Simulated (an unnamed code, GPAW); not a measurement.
**TiO2 (model structure) sheet: optical absorption**

A sheet has no bulk dielectric constant, so the results for TiO2 (model structure) are given per area. The cell was made here by substitution or stacking, whether or not such a phase is known. The cell is first relaxed with the unnamed code.

Method: DFT, PBE, plane-wave PAW (GPAW data sets), scalar-relativistic, RPA, optical limit, in GPAW 26.7.0.

Report form: the programs' logs are mostly left out.

## 1. Starting point

The cell holds 3 atoms: 1 Ti and 2 O. Cell: a = 2.765 Å, b = 2.765 Å, c = 28.414 Å, α = 90.0°, β = 90.0°, γ = 120.0°. All S replaced by O in a single layer of TiS2. Vacuum lies along c. The height across the vacuum is the one that the program set for its solve, not the one typed.

As a file:

```cif
data_structure
_symmetry_space_group_name_H-M 'P 1'
_symmetry_Int_Tables_number 1
_cell_length_a 2.7646
_cell_length_b 2.7646
_cell_length_c 28.4145
_cell_angle_alpha 90.000
_cell_angle_beta 90.000
_cell_angle_gamma 120.000
_cell_volume 188.08
loop_
_atom_site_label
_atom_site_type_symbol
_atom_site_fract_x
_atom_site_fract_y
_atom_site_fract_z
_atom_site_occupancy
Ti1 Ti 0.00000 0.00000 0.33165 1
O2 O 0.33333 0.66667 0.29105 1
O3 O 0.66667 0.33333 0.37225 1
```

## 2. Relaxation

Spectra hang on bond lengths, so the cell is first brought to its minimum.

This step: DFT, PBE, plane-wave PAW, default files, scalar-relativistic, relaxation (unnamed code).

The input, input.yaml:

```yaml
crystal:
  lattice:
    - [2.76464216, 0.0, 0.0]
    - [-1.38232108, 2.39425035, 0.0]
    - [0.0, 0.0, 18.8475]
  atoms:
    - { symbol: Ti, position: [0.0, 0.0, 0.5] }
    - { symbol: O, position: [0.33333333, 0.66666667, 0.43879176] }
    - { symbol: O, position: [0.66666667, 0.33333333, 0.56120824] }
  periodic: [true, true, false]
kpoints:
  mp_grid: { grid: [9, 9, 1] }
scf:
  occupations: { method: fermi_dirac, width: 0.05 }
hamiltonian:
  xc: pbe
output:
  forces: true
  stress: true
  write_density: true
  write_potential: true
  elf: true
  volumetric_format: npy
relax:
  f_tol: 0.02
  max_steps: 50
  cell: {}
```

Command:

```
dft run input.yaml --threads 1 --pin off --max-ram 4096MiB --backend cpu --events-out ev --progress --plain --runs-dir out
```

The job ended after 21 s (1 thread of Arm Neoverse V2, shared host; peak memory 0.42 GiB).

With the open boundary the program solves in a cell lengthened to 28.4 Å along the normal; volumes below are of that cell.

Step by step:

| step | energy less that of the first step (eV) | largest force component (eV/Å) | volume (Å³) |
| --- | --- | --- | --- |
| 1 | 0.0000 | 2.0872 | 188.08 |
| 2 | -0.7157 | 0.3888 | 206.75 |
| 3 | -0.7822 | 0.0605 | 215.03 |
| 4 | -0.7834 | 0.0322 | 216.73 |
| 5 | -0.7834 | 0.0020 | 216.94 |
| 6* | -0.8411 | 0.0015 | 216.94 |
| 7 | -0.8437 | 0.0006 | 219.42 |
| 8 | -0.8435 | 0.0026 | 219.88 |
| 9* | -0.8456 | 0.0026 | 219.88 |

Relaxation steps marked * repeat the geometry before them on a plane-wave basis chosen anew for their cell, so energy and pressure can jump there.

The run keeps the 12 symmetry operations that it works with, so distortions that break them were not tested.

| cell as run | before | after | change |
| --- | --- | --- | --- |
| a (Å) | 2.765 | 2.989 | +8.1 % |
| b (Å) | 2.765 | 2.989 | +8.1 % |

The atoms that moved most (Å, along periodic axes as changes of fractional coordinates times the final cell, across vacuum about the mean position):

| atom | dx | dy | dz | length |
| --- | --- | --- | --- | --- |
| O3 | 0.000 | 0.000 | -0.189 | 0.189 |
| O2 | 0.000 | 0.000 | 0.189 | 0.189 |

Final coordinates:

```cif
data_structure
_symmetry_space_group_name_H-M 'P 1'
_symmetry_Int_Tables_number 1
_cell_length_a 2.9892
_cell_length_b 2.9892
_cell_length_c 28.4145
_cell_angle_alpha 90.000
_cell_angle_beta 90.000
_cell_angle_gamma 120.000
_cell_volume 219.88
loop_
_atom_site_label
_atom_site_type_symbol
_atom_site_fract_x
_atom_site_fract_y
_atom_site_fract_z
_atom_site_occupancy
Ti1 Ti 0.00000 0.00000 0.33165 1
O2 O 0.33333 0.66667 0.29769 1
O3 O 0.66667 0.33333 0.36562 1
```

The relaxation ends with a largest force component of 0.0026 eV/Å.

## 3. Ground state

The self-consistent density comes first; it also tells whether there is a gap, which decides the occupations and the need for a Drude term.

This step: DFT, PBE, plane-wave PAW (GPAW data sets), scalar-relativistic, ground state (GPAW 26.7.0).

The cell differs from the one that the last finished run ended in (c 28.414 → 18.848 Å).

The input, gs.py:

```python
from ase import Atoms
from ase.dft.bandgap import bandgap
from gpaw import GPAW, PW, FermiDirac

atoms = Atoms(['Ti', 'O', 'O'],
              cell=[[2.98919477, 0.00000000, 0.00000000],
                    [-1.49459738, 2.58871861, 0.00000000],
                    [0.00000000, 0.00000000, 18.84750000]],
              scaled_positions=[[0.00000000, 0.00000000, 0.50000000],
                                [0.33333333, 0.66666667, 0.44879668],
                                [0.66666667, 0.33333333, 0.55120332]],
              pbc=[True, True, False])
atoms.calc = GPAW(mode=PW(500), xc='PBE', kpts={'size': (9, 9, 1), 'gamma': True},
                  occupations=FermiDirac(0.05), maxiter=150, txt='gs.txt')
print('energy (eV)', atoms.get_potential_energy())
print('Fermi level (eV)', atoms.calc.get_fermi_level())
print('valence electrons', atoms.calc.get_number_of_electrons())
print('gap (eV)', bandgap(atoms.calc, output=None)[0])
print('direct gap (eV)', bandgap(atoms.calc, direct=True, output=None)[0])
atoms.calc.write('gs.gpw')
```

Command:

```
OMP_NUM_THREADS=1 python gs.py
```

Read-outs, printed or worked out from the files:

- energy: -24.91 eV
- Fermi energy: -4.381 eV
- gap on the k-mesh: 2.764 eV
- direct gap on the mesh: 2.908 eV
- electrons: 24

There is a gap, 2.76 eV on this mesh (points off the mesh can give less), so no carriers' term is needed.

## 4. Bands for the response

The response needs many more empty bands than the density does.

This step: DFT, PBE, plane-wave PAW (GPAW data sets), scalar-relativistic, bands at fixed density (GPAW 26.7.0).

The input, nscf.py:

```python
from ase.dft.bandgap import bandgap
from gpaw import GPAW, FermiDirac

calc = GPAW('gs.gpw').fixed_density(kpts={'size': (24, 24, 1), 'gamma': True}, nbands=48, convergence={'bands': 42},
                                    occupations=FermiDirac(0.001), txt='nscf.txt')
print('gap (eV)', bandgap(calc, output=None)[0])
print('direct gap (eV)', bandgap(calc, direct=True, output=None)[0])
print('top band over the Fermi level (eV)', min(calc.get_eigenvalues(kpt=k)[41] for k in range(len(calc.get_ibz_k_points()))) - calc.get_fermi_level())
calc.write('full.gpw', mode='all')
```

Command:

```
OMP_NUM_THREADS=1 python nscf.py
```

This step gave:

```
gap on the k-mesh : 2.718 eV
```

## 5. Dielectric function, RPA

Transitions between filled and empty bands, summed over the zone, give the optical response, so mesh, band count and broadening shape it.

The induced potential is part of this response.

This step: DFT, PBE, plane-wave PAW (GPAW data sets), scalar-relativistic, RPA, optical limit (GPAW 26.7.0).

The input, df.py:

```python
from gpaw.response.df import DielectricFunction

df = DielectricFunction('full.gpw', frequencies={'type': 'nonlinear', 'domega0': 0.03, 'omega2': 8},
                        ecut=50,
                        eta=0.05,
                        nbands=42,
                        truncation='2D',
                        txt='df.txt')
for direction in ['x', 'z']:
    df.get_polarizability(xc='RPA', direction=direction, filename=f'df_{direction}.csv')
```

Command:

```
OMP_NUM_THREADS=1 python df.py
```

Read-outs, printed or worked out from the files:

- static polarisability along x: 1.964 Å

Some rows of df_x.csv (energy; Re and Im without local fields; Re and Im with them):

```text
0.000000, 2.005930, -0.000000, 1.964023, -0.000000
0.555532, 2.030566, 0.004522, 1.987782, 0.004359
1.143969, 2.117354, 0.010613, 2.071317, 0.010199
1.768324, 2.311228, 0.021845, 2.256981, 0.020842
2.431988, 2.786291, 0.059860, 2.706020, 0.056028
3.138794, 3.639015, 1.593847, 3.520001, 1.434759
3.893091, 2.076709, 1.971278, 2.131410, 1.940701
4.699832, 0.605672, 2.028644, 0.603549, 2.153819
5.564682, 0.932500, 2.488957, 0.843875, 2.653254
6.494155, 0.632328, 3.128281, 0.523015, 3.221173
7.495775, -1.748996, 2.240501, -1.755944, 2.193764
8.578281, -1.143742, 0.888688, -1.166720, 0.888694
9.751884, -1.029021, 1.230224, -0.972218, 1.232061
11.028587, -0.539758, 0.166542, -0.549300, 0.168853
12.422601, -0.224501, 0.180831, -0.245533, 0.181842
13.950874, -0.005294, 0.379578, -0.039185, 0.367129
15.633783, -0.034974, 0.450504, -0.067980, 0.408683
17.496047, -0.026611, 0.424932, -0.035292, 0.362367
19.567954, -0.074816, 0.448297, -0.067907, 0.353760
```

The absorbance of the free sheet, E ∥ x has structure finer than the step of the table below, so its rows give means over 0.5 eV, whole bins alone (the curve runs from 0 to 19.9 eV). Peaks (eV: height): 3.68: 6.00, 4.42: 10.6, 5.51: 8.86, 6.07: 13.4, 7.15: 15.6, 8.03: 13.1, 9.75: 7.09.

Sum at mesh points, not converged in k; values under the direct gap are tails of Lorentzian lines. Absorbance of the free sheet, E ∥ x against photon energy; means over each step:

photon energy (eV), absorbance of the free sheet, E ∥ x (%) and a bar:
```
      0.5        0.0 
      1.0        0.0 
      1.5        0.0 
      2.0        0.0 
      2.5        0.1 
      3.0        1.9 ####
      3.5        4.5 ##########
      4.0        4.7 ##########
      4.5        8.7 ###################
      5.0        6.7 ##############
      5.5        6.9 ###############
      6.0        9.6 ####################
      6.5       11.8 #########################
      7.0       14.1 ##############################
      7.5       10.2 ######################
      8.0        9.7 #####################
      8.5        4.7 ##########
      9.0        4.2 #########
      9.5        4.1 #########
     10.0        3.7 ########
     10.5        1.6 ###
     11.0        1.0 ##
     11.5        1.0 ##
     12.0        1.4 ###
     12.5        1.6 ###
     13.0        1.7 ####
     13.5        2.0 ####
     14.0        2.5 #####
     14.5        2.9 ######
     15.0        3.5 ########
     15.5        3.7 ########
     16.0        3.6 ########
     16.5        3.6 ########
     17.0        4.2 #########
     17.5        4.3 #########
     18.0        4.8 ##########
     18.5        4.8 ##########
     19.0        4.7 ##########
     19.5        4.6 ##########
```

The Im polarisability per area has structure finer than the step of the table below, so its rows give means over 0.5 eV, whole bins alone (the curve runs from 0 to 19.9 eV). Peaks (eV: height): E ∥ x 3.68: 2.73, 4.42: 4.24, 5.03: 2.62, 5.51: 2.77, 6.07: 4.04, 7.15: 4.08, 8.03: 2.98; E ∥ z 11.87: 0.387, 12.10: 0.424, 15.34: 0.248, 19.57: 0.194.

Sum at mesh points, not converged in k; values under the direct gap are tails of Lorentzian lines. Im polarisability per area against photon energy; means over each step:

| photon energy (eV) | E ∥ x (Å) | E ∥ z (Å) |
| --- | --- | --- |
| 0.5 | 0.00393 | 3.5e-5 |
| 1.0 | 0.00864 | 7.1e-5 |
| 1.5 | 0.0155 | 1.1e-4 |
| 2.0 | 0.0286 | 1.5e-4 |
| 2.5 | 0.0750 | 2.1e-4 |
| 3.0 | 0.990 | 4.2e-4 |
| 3.5 | 2.10 | 0.00131 |
| 4.0 | 1.95 | 0.00178 |
| 4.5 | 3.36 | 0.00377 |
| 5.0 | 2.27 | 0.00598 |
| 5.5 | 2.14 | 0.00853 |
| 6.0 | 2.80 | 0.00847 |
| 6.5 | 3.24 | 0.0100 |
| 7.0 | 3.70 | 0.0111 |
| 7.5 | 2.42 | 0.00617 |
| 8.0 | 2.14 | 0.0455 |
| 8.5 | 0.920 | 0.0460 |
| 9.0 | 0.771 | 0.0411 |
| 9.5 | 0.716 | 0.0591 |
| 10.0 | 0.609 | 0.0320 |
| 10.5 | 0.242 | 0.0396 |
| 11.0 | 0.151 | 0.0524 |
| 11.5 | 0.136 | 0.147 |
| 12.0 | 0.181 | 0.356 |
| 12.5 | 0.205 | 0.194 |
| 13.0 | 0.210 | 0.159 |
| 13.5 | 0.241 | 0.146 |
| 14.0 | 0.283 | 0.183 |
| 14.5 | 0.321 | 0.181 |
| 15.0 | 0.385 | 0.204 |
| 15.5 | 0.389 | 0.187 |
| 16.0 | 0.362 | 0.142 |
| 16.5 | 0.359 | 0.126 |
| 17.0 | 0.403 | 0.124 |
| 17.5 | 0.405 | 0.133 |
| 18.0 | 0.443 | 0.139 |
| 18.5 | 0.430 | 0.120 |
| 19.0 | 0.406 | 0.129 |
| 19.5 | 0.389 | 0.174 |

## 6. What came out

| Quantity | Value |
| --- | --- |
| static polarisability along x | 1.96 Å |

At this level (PBE, RPA) the TiO2 sheet has a static in-plane polarisability of 1.96 Å and absorbs 0.1 % of green light at normal incidence. On the mesh the gap is 2.72 eV and the least direct gap 2.91 eV, so on this mesh the band edges lie at different points. Excitons and phonon-assisted transitions are missing; PBE gaps are as a rule too small, which pulls the onset down and the polarisability up. The curves end at 20 eV, about where the summed bands run out. GPAW gives the polarisability directly, with the Coulomb interaction cut off across the sheet. In this version of GPAW the matrix elements of the optical limit are incomplete, which can lower ε − 1 by up to a tenth where first-row anions or d states rule, and shift it by more in d metals. The sum runs over mesh points 0.10 Å⁻¹ apart with no interpolation, so peaks are partly noise of the mesh and static values carry its error.

[Machine, clock and banner lines and Python warnings are left out of the logs.]

[Logs are printed without paths, hosts, clocks, repeated set-up lines and the standing remarks that a program may print on its own settings, such as how far it seeks lower states.]

[Hosts, paths, dates, database ids (printed as entryN), source tags and the programs' standing remarks are cut or masked in the printed files.]
